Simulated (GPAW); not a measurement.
# Bands by layer and vacuum level of monolayer H-TaSe2, part 3 of 3

Aim: the bands that angle-resolved photoemission would see on monolayer H-TaSe2, and the vacuum level. The plain 1×1 cell leaves out the charge-density wave that the real sheet forms. Spin–orbit coupling is left out of the bands unless a step names it.

What experiments report for this system:
- Band energy, first non-dispersive CDW state, below Fermi level: 0.3 eV (ARPES; MBE monolayer on bilayer graphene; Weak non-dispersive feature seen near graphene K point, overlapping graphene pi bands; charge-density-wave phase on a substrate.). “Controlling structure and interfacial interaction of monolayer TaSe2 on bilayer graphene”, 2024, arxiv:2407.19207.
- Band energy, lower non-dispersive band, below Fermi level: 0.9 eV (ARPES; MBE-grown monolayer on bilayer graphene; 10 K; Weak non-dispersive state, seen in the graphene K-point spectrum and overlapping graphene pi bands; charge density wave phase). “Controlling structure and interfacial interaction of monolayer TaSe2 on bilayer graphene”, 2024, pmc:11018566.

GPAW 26.7.0; DFT, LDA, PAW datasets of GPAW, plane waves, scalar-relativistic.

So far: Set-up; The crystal that the slab is cut from; Relaxation; Layer-resolved bands, DOS and potential.

## 4. Layer-resolved bands, DOS and potential (continued)

From the Fermi level. Table of planar mean, electrostatic potential by z:

z (Å), planar mean, electrostatic potential (eV) and a bar from the least value:
```
      0.0        5.6 ##############################
      0.5        5.6 ##############################
      1.0        5.6 ##############################
      1.5        5.6 ##############################
      2.0        5.6 ##############################
      2.5        5.6 ##############################
      3.0        5.6 ##############################
      3.5        5.6 ##############################
      4.0        5.6 ##############################
      4.5        5.6 ##############################
      5.0        5.6 ##############################
      5.5        5.5 ##############################
      6.0        5.1 #############################
      6.5        3.1 ###########################
      7.0       -4.9 #################
      7.5      -18.4 
      8.0       -7.8 #############
      8.5       -7.0 ##############
      9.0      -18.0 #
      9.5      -14.5 #####
     10.0       -5.2 ################
     10.5      -12.0 ########
     11.0      -15.7 ###
     11.5       -0.9 ######################
     12.0        4.1 ############################
     12.5        5.3 ##############################
     13.0        5.6 ##############################
     13.5        5.6 ##############################
     14.0        5.6 ##############################
     14.5        5.6 ##############################
     15.0        5.6 ##############################
     15.5        5.6 ##############################
     16.0        5.6 ##############################
     16.5        5.6 ##############################
     17.0        5.6 ##############################
     17.5        5.6 ##############################
     18.0        5.6 ##############################
```

The DOS has structure finer than the step of the table below, so its rows give means over 1 eV, whole bins alone (the curve runs from -15.5 to 5 eV). Peaks (eV: height): -12.3: 4.59, -4.7: 2.61, -3.6: 3.85, -2.7: 3.79, -1.4: 5.93, -0.1: 2.79, 3.2: 5.49.

The DOS by E, zero at the Fermi level; means over each step:

```csv
E (eV),DOS (states/eV/cell)
-15,1.5e-4
-14,0.442
-13,1.79
-12,1.77
-11,0
-10,0
-9,0
-8,0
-7,0
-6,0.269
-5,1.99
-4,2.55
-3,2.15
-2,2.46
-1,2.64
0,1.75
1,0.188
2,0.156
3,3.67
4,2.54
```

Electrostatic potential energy averaged over the atom's compensation charge by atom:

```csv
atom,electrostatic potential energy averaged over the atom's compensation charge (eV)
Se1,-182
Ta2,-92
Se3,-182
```

States with weight above 0.08 nearest the zero at K of the zone, within the window kept, -5.7 to 2.9 eV (levels that the program groups as degenerate share a row):

```csv
E (eV),"weight, total","weight, top","weight, middle",spin
-3.29,1.00,0.26,0.30,down
-3.29,1.00,0.26,0.30,up
-2.76,1.00,0.42,0.01,down
-2.76,1.00,0.42,0.01,up
-1.71,1.00,0.30,0.12,down
-1.71,1.00,0.30,0.12,up
0.70,1.00,0.13,0.58,down
0.70,1.00,0.13,0.58,up
2.28,1.00,0.05,0.62,down
2.28,1.00,0.05,0.62,up
```

States with weight above 0.08 nearest the zero at Γ of the zone, within the window kept, -5.7 to 2.9 eV (levels that the program groups as degenerate share a row):

```csv
E (eV),"weight, total","weight, top","weight, middle",spin
-5.58,1.00,0.23,0.39,down
-5.58,1.00,0.23,0.39,up
-1.92,2.00,0.33,0.83,down
-1.92,2.00,0.33,0.83,up
-1.64,1.00,0.33,0.06,down
-1.64,1.00,0.33,0.06,up
-0.77,2.00,0.52,0.28,down
-0.77,2.00,0.52,0.28,up
0.64,1.00,0.25,0.20,down
0.64,1.00,0.25,0.20,up
```

States with weight above 0.08 nearest the zero at M of the zone, within the window kept, -5.7 to 2.9 eV (levels that the program groups as degenerate share a row):

```csv
E (eV),"weight, total","weight, top","weight, middle",spin
-3.65,1.00,0.26,0.31,down
-3.65,1.00,0.26,0.31,up
-2.51,1.00,0.27,0.13,down
-2.51,1.00,0.27,0.13,up
-1.54,1.00,0.33,0.09,down
-1.54,1.00,0.33,0.09,up
-0.77,1.00,0.36,0.07,down
-0.77,1.00,0.36,0.07,up
-0.35,1.00,0.17,0.39,down
-0.35,1.00,0.17,0.39,up
```

The largest force component on a free atom is 0.015 eV/Å, so the atoms are at rest for these settings too. The starting moments died away, so the state found is non-magnetic.

## 5. Another try

In this try the input is made faulty on purpose, to show what that does.

This step: DFT, LDA, PAW datasets of GPAW, plane waves, scalar-relativistic; changed: mixer = [0.9, 1, 1] (GPAW 26.7.0).

Input file run.py:

```python
import json
import numpy as np
from ase import Atoms
from ase.parallel import paropen
from gpaw import GPAW, PW, FermiDirac, Mixer, MixerDif, setup_paths

atoms = Atoms(['Se', 'Ta', 'Se'],
              cell=[[3.391924, -0.0, 0.0], [-1.695962, 2.937493, 0.0], [0.0, 0.0, 18.33022]],
              scaled_positions=[[0.0, -0.0, 0.590512], [0.666667, 0.333333, 0.500017], [0.0, -0.0, 0.409503]],
              pbc=(True, True, True),
              magmoms=[0.0, -0.6, 0.0])
params = dict(mode=PW(420),
              xc='LDA',
              kpts={'size': (12, 12, 1), 'gamma': True},
              occupations=FermiDirac(0.05),
              nbands=-8,
              maxiter=50,
              txt='gs.txt',
              mixer=Mixer(0.9, 1, 1))
atoms.calc = calc = GPAW(**params)
atoms.get_potential_energy()
ef = calc.get_fermi_level()
nk, ns = len(calc.get_ibz_k_points()), calc.get_number_of_spins()
out = dict(free=atoms.get_potential_energy(force_consistent=True), ef=ef, nel=calc.get_number_of_electrons(), cell=atoms.cell[:], frac=atoms.get_scaled_positions(wrap=False),
           eig=[[calc.get_eigenvalues(k, s) for k in range(nk)] for s in range(ns)], forces=atoms.get_forces(apply_constraint=False), moments=atoms.get_magnetic_moments())
out['v'] = calc.get_electrostatic_potential().mean(axis=(0, 1))
dos = calc.dos(shift_fermi_level=False)
e = ef + np.arange(-30, 12, 0.05)
out['e'], out['dos'] = e - ef, dos.raw_dos(e, width=0.15)
with paropen('out.json', 'w') as f:
    json.dump(out, f, default=lambda a: a.tolist())
```

Run with:

```bash
$ OMP_NUM_THREADS=1 mpirun -n 4 gpaw python run.py > run.log
```

Run time: 4.7 min. Hardware: 4 MPI ranks of Arm Neoverse V1, shared host.

The run stopped without converging, so none of its numbers is a property of the system.

The fault put into the input: mixing far too strong (mixer = [0.9, 1, 1]).

## 6. Results

* work function: 5.64 eV

The Fermi level of monolayer H-TaSe2 lies 5.64 eV below the vacuum. No difference from the measured values is worked out, since they weren't matched one to one with these outputs. This material forms a charge-density wave below an ordering temperature, which the 1×1 cell can't hold. Small or evenly spaced maxima in the DOS and spectra can be ripples of the k-mesh. Spin–orbit coupling is left out, which matters for the heavy atoms here.

[Logs are printed without paths, hosts, clocks, repeated set-up lines and the standing remarks that a program may print on its own settings, such as how far it seeks lower states.]

[Hosts, paths, dates, database ids (printed as entryN), source tags and the programs' standing remarks are cut or masked in the printed files.]

[Maps of the electrostatic potential energy from the unnamed code leave out the sawtooth potential of an applied field or a dipole correction, so their vacuum need not be flat; work functions include it.]
